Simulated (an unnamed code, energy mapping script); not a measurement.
# Spin model of EuNiGe3 from collinear orders, part 2 of 2

Aim: the exchange couplings of EuNiGe3 from the energies of a few collinear orders, and the ordering temperature that they give.

PBE with U = 6 eV on Eu f, ortho-atomic projectors; plane waves, U on orthogonalised atomic orbitals unless named otherwise, collinear spin, no spin–orbit coupling.

So far. Step 8 (Run 5 (parallel; cell C, 10 atoms)): The run ends ferromagnetic. For each magnetic atom its energy differs from the parallel run of the first cell by 2.41 meV, an error that one common reference would have brought in. Step 9 (Run 6 (compensated +−; cell C, 10 atoms)): The run ends antiferromagnetic, 0.67 meV a magnetic atom above the parallel order of its cell (energies taken at zero occupation width, not the printed F).

## Step 10: Run 7 (parallel; cell D, 15 atoms)

input.yaml

```yaml
crystal:
  lattice:
    - [4.33152316, 0.0, 0.0]
    - [2.16576158, -2.16576158, -4.90647987]
    - [2.16576158, 10.8288079, -4.90647987]
  atoms:
    - { symbol: Eu, position: [0.00163299, 0.99727835, 0.99945567], spin: 7.0 }
    - { symbol: Eu, position: [0.00163299, 0.663945017, 0.332789003], spin: 7.0 }
    - { symbol: Eu, position: [0.00163299, 0.330611683, 0.666122337], spin: 7.0 }
    - { symbol: Ni, position: [0.34593768, 0.4234372, 0.88468744] }
    - { symbol: Ni, position: [0.34593768, 0.090103867, 0.218020773] }
    - { symbol: Ni, position: [0.34593768, 0.756770533, 0.551354107] }
    - { symbol: Ge, position: [0.74737291, 0.587711817, 0.917542363] }
    - { symbol: Ge, position: [0.74737291, 0.254378483, 0.250875697] }
    - { symbol: Ge, position: [0.74737291, 0.92104515, 0.58420903] }
    - { symbol: Ge, position: [0.24737291, 0.42104515, 0.08420903] }
    - { symbol: Ge, position: [0.24737291, 0.087711817, 0.417542363] }
    - { symbol: Ge, position: [0.24737291, 0.754378483, 0.750875697] }
    - { symbol: Ge, position: [0.58318451, 0.028025817, 0.805605163] }
    - { symbol: Ge, position: [0.58318451, 0.694692483, 0.138938497] }
    - { symbol: Ge, position: [0.58318451, 0.36135915, 0.47227183] }
magnetization:
  spin_polarized: true
kpoints:
  mp_grid: { grid: [8, 8, 8] }
hamiltonian:
  xc: pbe
  hubbard:
    sites:
      - { species: Eu, l: f, u_eff: 6.0 }
      - { site: 0, l: f, u_eff: 6.0, starting_ns: [{ spin: up, occupation_matrix: eu1_major }, { spin: down, occupation_matrix: eu1_minor }] }
      - { site: 1, l: f, u_eff: 6.0, starting_ns: [{ spin: up, occupation_matrix: eu1_major }, { spin: down, occupation_matrix: eu1_minor }] }
      - { site: 2, l: f, u_eff: 6.0, starting_ns: [{ spin: up, occupation_matrix: eu1_major }, { spin: down, occupation_matrix: eu1_minor }] }
    projectors: ortho-atomic
    occupation_matrices:
      eu1_major:
        matrix:
          - [0.991, 0.0, 0.0, 0.0, 0.0, 0.0, 0.0]
          - [0.0, 0.989, 0.0, 0.0, 0.0, -0.004, 0.0]
          - [0.0, 0.0, 0.989, 0.0, 0.0, 0.0, 0.004]
          - [0.0, 0.0, 0.0, 0.99, 0.0, 0.0, 0.0]
          - [0.0, 0.0, 0.0, 0.0, 0.986, 0.0, 0.0]
          - [0.0, -0.004, 0.0, 0.0, 0.0, 0.989, 0.0]
          - [0.0, 0.0, 0.004, 0.0, 0.0, 0.0, 0.989]
      eu1_minor:
        matrix:
          - [0.002, 0.0, 0.0, 0.0, 0.0, 0.0, 0.0]
          - [0.0, 0.002, 0.0, 0.0, 0.0, 0.0, 0.0]
          - [0.0, 0.0, 0.002, 0.0, 0.0, 0.0, 0.0]
          - [0.0, 0.0, 0.0, 0.003, 0.0, 0.0, 0.0]
          - [0.0, 0.0, 0.0, 0.0, 0.002, 0.0, 0.0]
          - [0.0, 0.0, 0.0, 0.0, 0.0, 0.002, 0.0]
          - [0.0, 0.0, 0.0, 0.0, 0.0, 0.0, 0.002]
scf:
  occupations: { method: fermi_dirac, width: 0.1 }
output:
  eigenvalues: true
```

On the command line:

```bash
$ dft run input.yaml --threads 4 --pin off --max-ram 8192MiB --backend cpu --events-out ev --progress --plain --runs-dir out
```

Wall time 11 min (4 threads of Arm Neoverse V1, shared host); peak memory 7.5 GiB.

The run was stopped unfinished when the time set aside for it ran out, so what it printed is not taken as a result.

## Step 11: Parallel start in cell E (15 atoms)

The parallel order again, as the reference for this cell.

input.yaml, the sections that differ from step 10:

```yaml
crystal:
  lattice:
    - [2.16576158, -2.16576158, -4.90647987]
    - [2.16576158, -2.16576158, 4.90647987]
    - [-8.66304632, -4.33152316, 0.0]
  atoms:
    - { symbol: Eu, position: [0.331700343, 0.334966323, 0.666666667], spin: 7.0 }
    - { symbol: Eu, position: [0.665033677, 0.668299657, 0.333333333], spin: 7.0 }
    - { symbol: Eu, position: [0.99836701, 0.00163299, 0.0], spin: 7.0 }
    - { symbol: Ni, position: [0.987395653, 0.679271013, 0.666666667] }
    - { symbol: Ni, position: [0.320728987, 0.012604347, 0.333333333] }
    - { symbol: Ni, position: [0.65406232, 0.34593768, 0.0] }
    - { symbol: Ge, position: [0.25262709, 0.74737291, 0.5] }
    - { symbol: Ge, position: [0.585960423, 0.080706243, 0.166666667] }
    - { symbol: Ge, position: [0.919293757, 0.414039577, 0.833333333] }
    - { symbol: Ge, position: [0.75262709, 0.24737291, 0.5] }
    - { symbol: Ge, position: [0.085960423, 0.580706243, 0.166666667] }
    - { symbol: Ge, position: [0.419293757, 0.914039577, 0.833333333] }
    - { symbol: Ge, position: [0.750148823, 0.916517843, 0.666666667] }
    - { symbol: Ge, position: [0.083482157, 0.249851177, 0.333333333] }
    - { symbol: Ge, position: [0.41681549, 0.58318451, 0.0] }
kpoints:
  mp_grid: { grid: [6, 6, 6] }
# magnetization, hamiltonian, scf, output: as in step 10
```

It took 5 min on 4 threads; peak memory 3.4 GiB; 19 min of CPU time.

The run ends ferromagnetic. For each magnetic atom its energy differs from the parallel run of the first cell by -4.49 meV, an error that one common reference would have brought in.

## Step 12: Order 9: uncompensated ++−, cell E of 15 atoms

This order reverses 2.67 of the 4 neighbours at 4.33 Å, 2.67 of the 8 neighbours at 5.78 Å and 1.33 of the 4 neighbours at 6.13 Å, counted for an average magnetic atom.

input.yaml, as its differences from that of step 11:

```diff
@@ -8,3 +8,3 @@
     - { symbol: Eu, position: [0.665033677, 0.668299657, 0.333333333], spin: 7.0 }
-    - { symbol: Eu, position: [0.99836701, 0.00163299, 0.0], spin: 7.0 }
+    - { symbol: Eu, position: [0.99836701, 0.00163299, 0.0], spin: -7.0 }
     - { symbol: Ni, position: [0.987395653, 0.679271013, 0.666666667] }
@@ -32,3 +32,3 @@
       - { site: 1, l: f, u_eff: 6.0, starting_ns: [{ spin: up, occupation_matrix: eu1_major }, { spin: down, occupation_matrix: eu1_minor }] }
-      - { site: 2, l: f, u_eff: 6.0, starting_ns: [{ spin: up, occupation_matrix: eu1_major }, { spin: down, occupation_matrix: eu1_minor }] }
+      - { site: 2, l: f, u_eff: 6.0, starting_ns: [{ spin: up, occupation_matrix: eu1_minor }, { spin: down, occupation_matrix: eu1_major }] }
     projectors: ortho-atomic
```

The job ended after 5 min (4 threads; peak memory 3.5 GiB).

The run ends ferrimagnetic, 0.42 meV a magnetic atom above the parallel order of its cell (energies taken at zero occupation width, not the printed F).

## Step 13: From energies to couplings

Each energy difference is a sum of couplings weighted by the pairs that the order reverses. A few near shells are fitted to the differences by least squares. Energies are those extrapolated to zero occupation width, not the free energies F.

The orders that converged (zero: parallel moments in the same cell):

| order | atoms | energy (meV a magnetic atom) | moments (μB) | moments kept as typed | opposed neighbours at 4.33, 5.78, 6.13 Å |
| --- | --- | --- | --- | --- | --- |
| parallel in cell A | 10 | 0.00 | 6.89 | yes | 0, 0, 0 |
| compensated +− in cell A | 10 | -0.40 | 6.89 | yes | 2, 4, 4 |
| parallel in cell B | 10 | 0.00 | 6.89 | yes | 0, 0, 0 |
| compensated +− in cell B | 10 | -1.30 | 6.89 | yes | 0, 8, 0 |
| parallel in cell C | 10 | 0.00 | 6.88 | yes | 0, 0, 0 |
| compensated +− in cell C | 10 | 0.67 | 6.89 | yes | 4, 4, 0 |
| parallel in cell E | 15 | 0.00 | 6.89 | yes | 0, 0, 0 |
| uncompensated ++− in cell E | 15 | 0.42 | 6.89 | yes | 2.67, 2.67, 1.33 |

The Heisenberg fit (each pair counts twice, positive J is ferromagnetic):

| pair | distance (Å) | neighbours | J (meV) |
| --- | --- | --- | --- |
| Eu–Eu | 4.33 | 4 | 0.171 |
| Eu–Eu | 5.78 | 8 | -0.0819 |
| Eu–Eu | 6.13 | 4 | -0.0504 |

Adding the shell at 8.42 Å gives 0.17, -0.10, -0.051 and 0.0099 meV and a mean-field temperature of 8.58 K, an exact solve that tests nothing.

Limits of this fit: the parallel runs differ by 6.9 meV between cells, so mesh or basis is not converged; 1 of the orders did not finish or lost their signs.

In mean field these couplings order at 8.8 K, at q = (1.00, 1.00, 1.00) in fractions of the conventional cell's reciprocal vectors, and give a Curie–Weiss temperature of -1.34 K.

## Step 14: Monte Carlo

Mean field ignores fluctuations and overstates the ordering temperature, so the model is also sampled. The heat capacity peaks where order sets in.

Classical unit spins with these couplings on 10×10×4 copies of a cell that holds the lowest order (800 spins), heat-bath sweeps, cooled from random directions, 1205 sweeps to settle and 3616 measured at each temperature, averaged over 4 runs.

| T (K) | order along the lowest pattern | net moment | heat capacity (k_B a spin) |
| --- | --- | --- | --- |
| 1.06 | 0.94 | 0.01 | 1.03 |
| 1.80 | 0.90 | 0.01 | 1.05 |
| 2.93 | 0.83 | 0.01 | 1.18 |
| 3.68 | 0.77 | 0.02 | 1.28 |
| 4.43 | 0.71 | 0.02 | 1.44 |
| 5.55 | 0.57 | 0.02 | 1.87 |
| 6.30 | 0.41 | 0.02 | 2.13 |
| 7.05 | 0.19 | 0.03 | 1.21 |
| 7.80 | 0.11 | 0.03 | 0.59 |
| 8.93 | 0.08 | 0.03 | 0.37 |
| 9.68 | 0.07 | 0.03 | 0.28 |

The smoothed heat capacity peaks at 6.2 K.

## Step 15: What came out

```json
{
  "lowest order tried": "compensated +− in cell B",
  "largest fitted value, Eu–Eu at 4.33 Å": "0.171 meV",
  "ordering temperature, mean field": "8.8 K",
  "heat-capacity peak, Monte Carlo": "6.2 K"
}
```

Of the orders tried, EuNiGe3 prefers the order “compensated +− in cell B” under PBE+U (6 eV), with 0 of 4 neighbours at 4.33 Å, 8 of 8 neighbours at 5.78 Å and 0 of 4 neighbours at 6.13 Å opposed, and the heat capacity of the fitted model peaks near 6.2 K (Monte Carlo, classical spins). The largest fitted coupling is the Eu–Eu pair at 4.33 Å, ferromagnetic at 0.17 meV. The orders also reverse pairs at 8.42 and 8.66 Å, which are not fitted, so the fitted values hold their part too. With 4 differences for 3 couplings the fit misses by 0.077 meV at most, which is not small: farther shells, terms beyond the Heisenberg form or the mesh can cause that. In the fitted orders moments change by up to 0.11 % against the parallel run of the same cell, so their size stays put. Every order is gapless on its mesh at this level. In a metal exchange reaches farther, and a short model of fixed moments is less apt. The fit is in doubt: the parallel runs differ by 6.9 meV between cells, so mesh or basis is not converged. The couplings are then rough, the small ones most of all. Monte Carlo puts the peak at 0.70 of the mean-field temperature, since mean field leaves out fluctuations. In tests on simple cubic and body-centred models such peaks lay 5 to 6 % under the bulk value.

Computed beside measured:

| quantity | measured | PBE+U (6 eV), Monte Carlo |
| --- | --- | --- |
| ordering temperature (spin model) (K) | 13.6 | 6.2 (-54.4 %) |

Measured values from arxiv:1211.3705 (2012).

Verdict: The ordering temperature is off by -54.4 %: a clear miss. No cell relaxation is part of this session. Limits of convergence are named above.

[Logs and program files are shortened in this print: banners, set-up blocks, solver, clock and traceback lines can be left out without a mark of their own.]

[Logs are printed without paths, hosts, clocks, repeated set-up lines and the standing remarks that a program may print on its own settings, such as how far it seeks lower states.]

[Hosts, paths, dates, database ids (printed as entryN), source tags and the programs' standing remarks are cut or masked in the printed files.]

[Where a cell is said to come from a database of computed structures, the database is the Materials Project.]
